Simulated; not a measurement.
**Lattice dynamics of HCl (I4/mmm)**

Aim: the phonons of HCl (I4/mmm) at a cell relaxed beforehand at this level. After the zone centre comes a 2×2×2 q mesh on a 8×8×8 k mesh.

Main program and level: unnamed code; DFT PBEsol, scalar-relativistic, plane waves, PAW.

The database entry behind the starting cell is an old determination (1933), so it need not match the best structure at ambient conditions.

**1. Set-up**

It takes space group I4/mmm (No. 139, tetragonal). Conventional cell: a = 5.328 Å, b = 5.328 Å, c = 3.067 Å, α = 90.00°, β = 90.00°, γ = 90.00°. Nearest to H lie 2 Cl at 1.53 Å. Cl has 2 H at 1.53 Å nearest. Farther neighbours and most contacts between anions are not listed.

**2. Linear response at the zone centre**

The cell comes from relaxations at this level that are not shown. The zone centre comes first: it holds the modes that light can see, as far as symmetry allows. The response to a homogeneous field gives the Born charges and the dielectric tensor, and its change with displacement the Raman tensors.

Input file input.yaml:

```yaml
crystal:
  lattice:
    - [0.0, 3.7676009632, 3.7677657129]
    - [1.5335275155, 0.0, 3.7677657129]
    - [1.5335275155, 3.7676009632, 0.0]
  atoms:
    - { symbol: H, position: [0.0, 0.0, 0.0] }
    - { symbol: Cl, position: [0.5, 0.5, 0.5] }
kpoints:
  mp_grid: { grid: [8, 8, 8] }
hamiltonian:
  xc: pbesol
scf:
  occupations: { method: fixed }
output:
  eigenvalues: true
phonons:
  method: dfpt
  dielectric: true
  rigid_motions: translations
  raman: true
```

Run with:

```
$ dft run input.yaml --threads 4 --pin off --max-ram 7168MiB --backend cpu --events-out ev --progress --plain --runs-dir out
```

Numbers of over 12 decimals in the logs are rounded to 6 here.

Log:

```text
Warning: 8 symmetry operations that the atoms keep within the bar at which the run's group was sought (crystal.symmetry.tolerance 1.0e-5, or twice it) were not taken beside the 8 unitary ones that the detection took (of a slab, those that keep its plane). If the more symmetric cell is meant, write the vectors of crystal.lattice to more decimals, or, with the positions in fractional coordinates, give it by lengths and [...]
Engine: dft, aarch64-unknown-linux-gnu
Pseudopotentials: kind: paw
Pseudopotential: H, paw, valence charge 1, recommended cutoff 420 eV (normal), H.paw
Pseudopotential: Cl, paw, valence charge 7, recommended cutoff 420 eV (normal), Cl.paw
Functional definition: PBEsol
  exchange = pbesol_x
  correlation = pbesol_c
Crystal: 2 atoms, lattice volume = 43.538 Å³
Basis set: ecut = 420 eV, 821 PW (Γ), exchange–correlation on 72×72×72 points (8 copies of the dense FFT grid, shifted against one another)
Bands: 8, of which v1, the nominal top of the filled ones, is band 4 counted from 1 (3 counted from 0)
Symmetry: 8 space group operations
k-points: 260 of 512 (irreducible under 1 space group operation, time reversal used)
Non-local potential: H, projectors of the file, l = 0: 2, l = 1: 1
Non-local potential: Cl, projectors of the file, l = 0: 2, l = 1: 2, l = 2: 2
PAW form: soft (Blöchl's): semilocal exchange-correlation on the pseudo side does not see the compensation charge
PAW frozen core: Cl, regenerated for the run's functional, and the local potential with it (the file was generated under x = pbe(κ = 0.804, μ = 0.219515), c = pbe(β = 0.066725))
PAW one-centre angular grid: H, 110 points (default); XC on 64 Gauss nodes
PAW one-centre angular grid: Cl, 110 points (default); XC on 64 Gauss nodes
Initial density: superposition of atomic densities (neutral atoms: chi_scale 0, normalization atom), corrected by the library's trained network
Initial wavefunctions: pseudopotential atomic-orbital guess
Functional: x = pbesol(κ = 0.804, μ = 0.123457), c = pbesol(β = 0.046)
SCF iter   1: F=—  HF=-1076.903370 eV  |F-HF|=—  |Δ(HF+E_count)|=         —  Δρ=6.73e-3  dr2=9.04e-3  ethr=1.77e-3  ⟨swp⟩=5.2  Hψ=14813  notcnv=0  defer=476
preconditioner: auto → none  [insulator: Δε(μ)=2.950 eV  Ē_g=14.930 eV  n_scr=4 (ndim 8)  ℏωp=15.9 eV  f_vac=0.179  ε∞_Penn≈2.1]
SCF iter   2: F=—  HF=-1076.902052 eV  |F-HF|=—  |Δ(HF+E_count)|=   1.32e-3  Δρ=2.80e-3  dr2=1.53e-3  ethr=1.13e-4  ⟨swp⟩=2.0  Hψ=4680  notcnv=0  defer=519
SCF iter   3: F=—  HF=-1076.902011 eV  |F-HF|=—  |Δ(HF+E_count)|=   4.04e-5  Δρ=4.25e-4  dr2=6.89e-5  ethr=1.92e-5  ⟨swp⟩=3.0  Hψ=3548  notcnv=0  defer=520
SCF iter   4: F=—  HF=-1076.901996 eV  |F-HF|=—  |Δ(HF+E_count)|=   1.52e-5  Δρ=7.28e-5  dr2=1.19e-6  ethr=8.61e-7  ⟨swp⟩=2.5  Hψ=3352  notcnv=0  defer=341
SCF iter   5: F=—  HF=-1076.902001 eV  |F-HF|=—  |Δ(HF+E_count)|=   5.52e-6  Δρ=1.21e-5  dr2=6.37e-8  ethr=1.49e-8  ⟨swp⟩=2.7  Hψ=3195  notcnv=0  defer=25
SCF iter   6: F=—  HF=-1076.902002 eV  |F-HF|=—  |Δ(HF+E_count)|=   1.66e-7  Δρ=3.15e-6  dr2=3.95e-9  ethr=7.96e-10  ⟨swp⟩=2.3  Hψ=3005  notcnv=0  defer=99
SCF iter   7: F=-1076.902002 eV  HF=-1076.902002 eV  |F-HF|=2.73e-12  |Δ(HF+E_count)|=  7.24e-10  Δρ=1.39e-7  dr2=8.30e-12  ethr=1.25e-12  ⟨swp⟩=7.6  Hψ=15616  notcnv=0
SCF 1 converged in 7 iterations: F = -1076.902002 eV  dr2 = 8.30e-12
  greatest PAW one-centre occupation: 0.897 electrons in one spin orbital (limit 2), on the Cl atom at site 1 (counted from 0), in its partial waves of l = 0
NSCF: frozen V_eff on 1 k-points
DFPT response loops at Γ: preconditioner auto → none (the input reference at scf.mixing.eps_inf says where Resta's filter doesn't serve); β = 0.50; Broyden in place of MSR1
── the response to a field inside a basis, on 20×20×20 k-points: an SCF that follows is theirs, and a resumed run solves both again ──
Bands: 5, of which v1, the nominal top of the filled ones, is band 4 counted from 1 (3 counted from 0)
k-points: 4000
Initial density: handed on by an earlier stage of this run
Initial wavefunctions: pseudopotential atomic-orbital guess (no wavefunctions were taken with the density)
Eigensolver: Dense (4000 Hₖ)
SCF iter   1: F=—  HF=-1076.914074 eV  |F-HF|=—  |Δ(HF+E_count)|=         —  Δρ=7.91e-4  dr2=1.47e-4  ethr=1.00e-1
preconditioner: auto → none  [insulator: Δε(μ)=2.941 eV  Ē_g=11.973 eV  n_scr=4 (ndim 8)  ℏωp=15.9 eV  f_vac=0.180  ε∞_Penn≈2.8]
SCF iter   2: F=—  HF=-1076.914033 eV  |F-HF|=—  |Δ(HF+E_count)|=   4.14e-5  Δρ=2.84e-4  dr2=1.39e-5  ethr=1.84e-6
SCF iter   3: F=—  HF=-1076.914029 eV  |F-HF|=—  |Δ(HF+E_count)|=   3.35e-6  Δρ=6.51e-5  dr2=7.68e-7  ethr=1.74e-7
SCF iter   4: F=—  HF=-1076.914029 eV  |F-HF|=—  |Δ(HF+E_count)|=   1.51e-7  Δρ=4.22e-6  dr2=2.13e-9  ethr=9.60e-9
SCF iter   5: F=-1076.914029 eV  HF=-1076.914029 eV  |F-HF|=9.25e-11  |Δ(HF+E_count)|=   2.83e-9  Δρ=6.89e-7  dr2=4.41e-11  ethr=2.66e-11
SCF 1 converged in 5 iterations: F = -1076.914029 eV  dr2 = 4.41e-11
DFPT response loops at Γ: mixed as the last ones told, above
DFPT response loops at Γ: mixed as the last ones told, above
WARN: field response: the Raman tensors and χ⁽²⁾ stand inside a basis, whose 20×20×20 points do not settle the susceptibility there: take them as unconverged, whatever they are read to err by, and compare with a denser kpoints.mp_grid
WARN: field response: inside a basis, on 20×20×20 points, no mesh in reach settles it: take ε∞, Z* and everything formed from them with what they may err, as stated (eps_inf_uncertainty, zstar_uncertainty_e), and compare with field_mesh: kpoints on a denser kpoints.mp_grid
WARN: field response: ε∞ stands inside a basis, on 20×20×20 points; the force constants stand on the 8×8×8 k-mesh, whose period is 9.34 times the interband length at k = (0.0000, -0.5000, -0.5000), direct gap 3.367 eV, under 14: take them and everything formed from them as unconverged, and compare with a denser kpoints.mp_grid
SCF converged after 7 iterations
Free energy (F): -1076.902002 eV
Harris-Foulkes:  -1076.902002 eV  (|F-HF|=2.73e-12)
Internal energy: -1076.902002 eV  (E = F + TS)
E sigma→0 (E₀):  -1076.902002 eV
Fermi energy:    -2.491264 eV
--- Per-component energies (eV) ---
  E_band       = -57.671392
  E_kinetic    = 172.396007
  E_local      = -364.516098  (includes V_loc(G=0)·N_el)
  E_nonlocal   = 30.325592
  E_hartree    = 116.638046
  E_xc         = -113.551364
  E_vxc        = -131.195478  (∫ρ·V_xc dr)
  E_paw        = -642.336245  (= ΣΔE_a)
  E_vpaw       = 2.043250  (= ΣTr[D̂ρ^β])
  E_aug_tail   = -0.000755  (compensation charges beyond the density's cutoff)
  E_ewald      = -275.935617
  E_core_change = 0.078432  (= ΣΔE_core)
  E_smearing   = -0.000000  (= −TS)
  E_closure    = 0.000000  (closes the sum)
  Σ components = -1076.902002   (vs F -1076.902002, Δ=0.00e0)
--- Band table (eV; the first three rows and the last of 260) ---
  k-point 0: bands = ["-16.8257", "-2.9151", "-2.9150", "-2.8520", "0.6170", "4.3209", "8.1562", "13.3820"]
  k-point 1: bands = ["-16.6408", "-4.6544", "-2.8893", "-2.8721", "2.7701", "4.7514", "8.4383", "11.5722"]
  k-point 2: bands = ["-16.1242", "-7.0916", "-2.8008", "-2.7558", "5.5629", "6.5342", "8.5395", "9.6307"]
  k-point 259: bands = ["-15.0699", "-9.7781", "-2.6060", "-2.5548", "6.1874", "7.0332", "10.3369", "11.7748"]
--- Phonons (Γ-DFPT): 6 representative perturbations + reference, on 260 of 512 k-points (Σ response iterations 24) ---
  k mesh reduced under 1 symmetry operation, with k and −k counted as one. Each operation leaves every solved perturbation unchanged. A smaller set is not considered because the run solves the response to a homogeneous field
  ASR residual: 1.916e-4 → 0.000e0 eV/Å²; symmetrization residual: 6.525e-7 eV/Å²
  ASR residual per site (eV/Å²): 7.05e-5 1.92e-4
  Γ frequencies (cm⁻¹): -1973.84 -910.98 -910.98 0.00 0.00 0.00
  ε∞ (high-frequency dielectric tensor):
        7.553653    -0.000000    -0.000000
       -0.000000     1.886252    -0.000000
       -0.000000    -0.000000     1.886216
  softest optical mode at Γ: -1973.84 cm⁻¹; the repairs (sum rule, projections) moved no ω² at Γ by more than (4.48 cm⁻¹)²
  Born effective charges Z* (e; rows j = field, columns β = displacement):
    site 0:
         6.12233   -0.00000   -0.00000
         0.00000    0.25481    0.00000
        -0.00000   -0.00000    0.25505
    site 1:
        -6.12233    0.00000    0.00000
        -0.00000   -0.25481   -0.00000
         0.00000    0.00000   -0.25505
  Z* charge neutrality: 2.958e-2 e pre-enforcement
  solved inside a basis spanned on kpoints, on 20×20×20 k-points transformed towards the longest dipole, which do not settle them: ε∞ is read to err by 1.6e-1, Z* by 2.6e-1 e (field_mesh: kpoints solves on kpoints); Z* is corrected for what the basis lacks
  Raman tensors (in the event stream and the table raman_tensors.tsv): an entry may err by 1.2e-3 Å², one of the second-order susceptibility by 2.2e-19 pm/V (basis, points and sum rule); their sum over the sites missed zero by 4.765e-21 Å² ahead of its enforcement
  optical modes at Γ without the LO–TO term, one row a degenerate level:
      ω (cm⁻¹)  modes    IR ((D/Å)²/amu)  static Raman (Å⁴/amu)  depolarisation
      -1973.84      1           882.2913                 0.0000               —
       -910.98      1             1.5283                 0.0000               —
       -910.98      1             1.5312                 0.0000               —
  optical modes at Γ + LO–TO along q̂ = [1.0000, 0.0000, 0.0000]:
      ω (cm⁻¹)  modes    IR ((D/Å)²/amu)  static Raman (Å⁴/amu)  depolarisation
       -910.98      1             1.5283                 0.0000               —
       -910.98      1             1.5312                 0.0000               —
       1351.26      1           882.2913                 0.0000               —
  optical modes at Γ + LO–TO along q̂ = [0.0000, 1.0000, 0.0000]:
      ω (cm⁻¹)  modes    IR ((D/Å)²/amu)  static Raman (Å⁴/amu)  depolarisation
      -1973.84      1           882.2913                 0.0000               —
       -910.98      1             1.5312                 0.0000               —
       -888.93      1             1.5283                 0.0000               —
  optical modes at Γ + LO–TO along q̂ = [0.0000, 0.0000, 1.0000]:
      ω (cm⁻¹)  modes    IR ((D/Å)²/amu)  static Raman (Å⁴/amu)  depolarisation
      -1973.84      1           882.2913                 0.0000               —
       -910.98      1             1.5283                 0.0000               —
       -888.89      1             1.5312                 0.0000               —
```

It took 13 min on 4 threads of Arm Neoverse V2, shared host; peak memory 5.8 GiB; 42 min of CPU time.

The column dr2 measures how far the density is from self-consistency, as an energy; F and HF (Harris–Foulkes) agree once it is small.

Numbers from this step:

| Property | Result |
| --- | --- |
| gap on the k-mesh | 2.888 eV |
| volume per atom | 21.77 Å³ |
| sum-rule residual before enforcement | 1.92e-4 eV/Å² |
| miss of the charge sum rule | 0.02958 e |
| estimated error of the dielectric tensor | 0.1595 |
| estimated error of the Born charges | 0.2597 e |
| point group | mmm |
| highest optical mode at the zone centre (no LO-TO term) | -911.0 cm⁻¹ |
| lowest optical zone-centre mode | -1974 cm⁻¹ |
| mean high-frequency dielectric constant | 3.775 |
| largest Born charge (third of the trace) | 2.211 e |
| top of the zone-centre spectrum with the field | 1351 cm⁻¹ |

Without the LO-TO term. Patterns of degenerate modes are one choice out of their space. Modes at Γ, with each element's share of the kinetic energy (negative means imaginary):

```
mode  frequency (cm⁻¹)      symmetry  H %  Cl %
   1           -1973.8           B3u   97     3
   2            -911.0  not assigned   97     3
   3            -911.0  not assigned   97     3
   4               0.0      acoustic    3    97
   5               0.0      acoustic    3    97
   6               0.0      acoustic    3    97
```

Displacements in mode 1 (-1973.8 cm⁻¹), the largest set to 1:
```
H1   1.00  0.00  0.00
Cl2 -0.03  0.00  0.00
```

Displacements in mode 2 (-911.0 cm⁻¹), the largest set to 1:
```
H1   0.00  1.00  0.00
Cl2  0.00 -0.03  0.00
```

High-frequency dielectric tensor, which the program warns is not settled by the k meshes in reach. Tensor:

```
       x      y      z
x  7.554      0      0
y      0  1.886      0
z      0      0  1.886
```

Optical modes at the zone centre, without and with the macroscopic field of the longitudinal modes; each column is sorted by frequency, so a row need not hold one and the same mode. Modes with and without the field, by row:

```
rank among optical modes  no field (cm⁻¹)  q along (1, 0, 0) (cm⁻¹)  q along (0, 1, 0) (cm⁻¹)
                       1            -1974                      -911                     -1974
                       2             -911                      -911                      -911
                       3             -911                      1351                    -888.9
```

Born charge (rows field, columns displacement) (e), principal values of the symmetric part by kind of site:

```
atom  atoms with these values    low  middle   high   mean
  H1                        1   0.25    0.26   6.12   2.21
 Cl2                        1  -6.12   -0.26  -0.25  -2.21
```

In full for H1:

```
6.12 0.00 0.00
0.00 0.25 0.00
0.00 0.00 0.26
```

Before it was imposed, the acoustic sum rule was missed by 1.9e-4 eV/Å² and the charge sum rule by 0.030 e. Small misses are needed for a sound result but don't prove that mesh and cutoff are converged. The lowest optical mode is imaginary, 1973.8i cm⁻¹, so the energy falls along it.

The log warns of the k mesh: “the force constants stand on the 8×8×8 k-mesh, whose period is 9.34 times the interband length at k = (0.0000, -0.5000, -0.5000), direct gap 3.367 eV, under 14: take them and everything formed from them as unconverged”.

[end of part 1 of 2]

[Logs are printed without paths, hosts, clocks, repeated set-up lines and the standing remarks that a program may print on its own settings, such as how far it seeks lower states.]

[Hosts, paths, dates, database ids (printed as entryN), source tags and the programs' standing remarks are cut or masked in the printed files.]
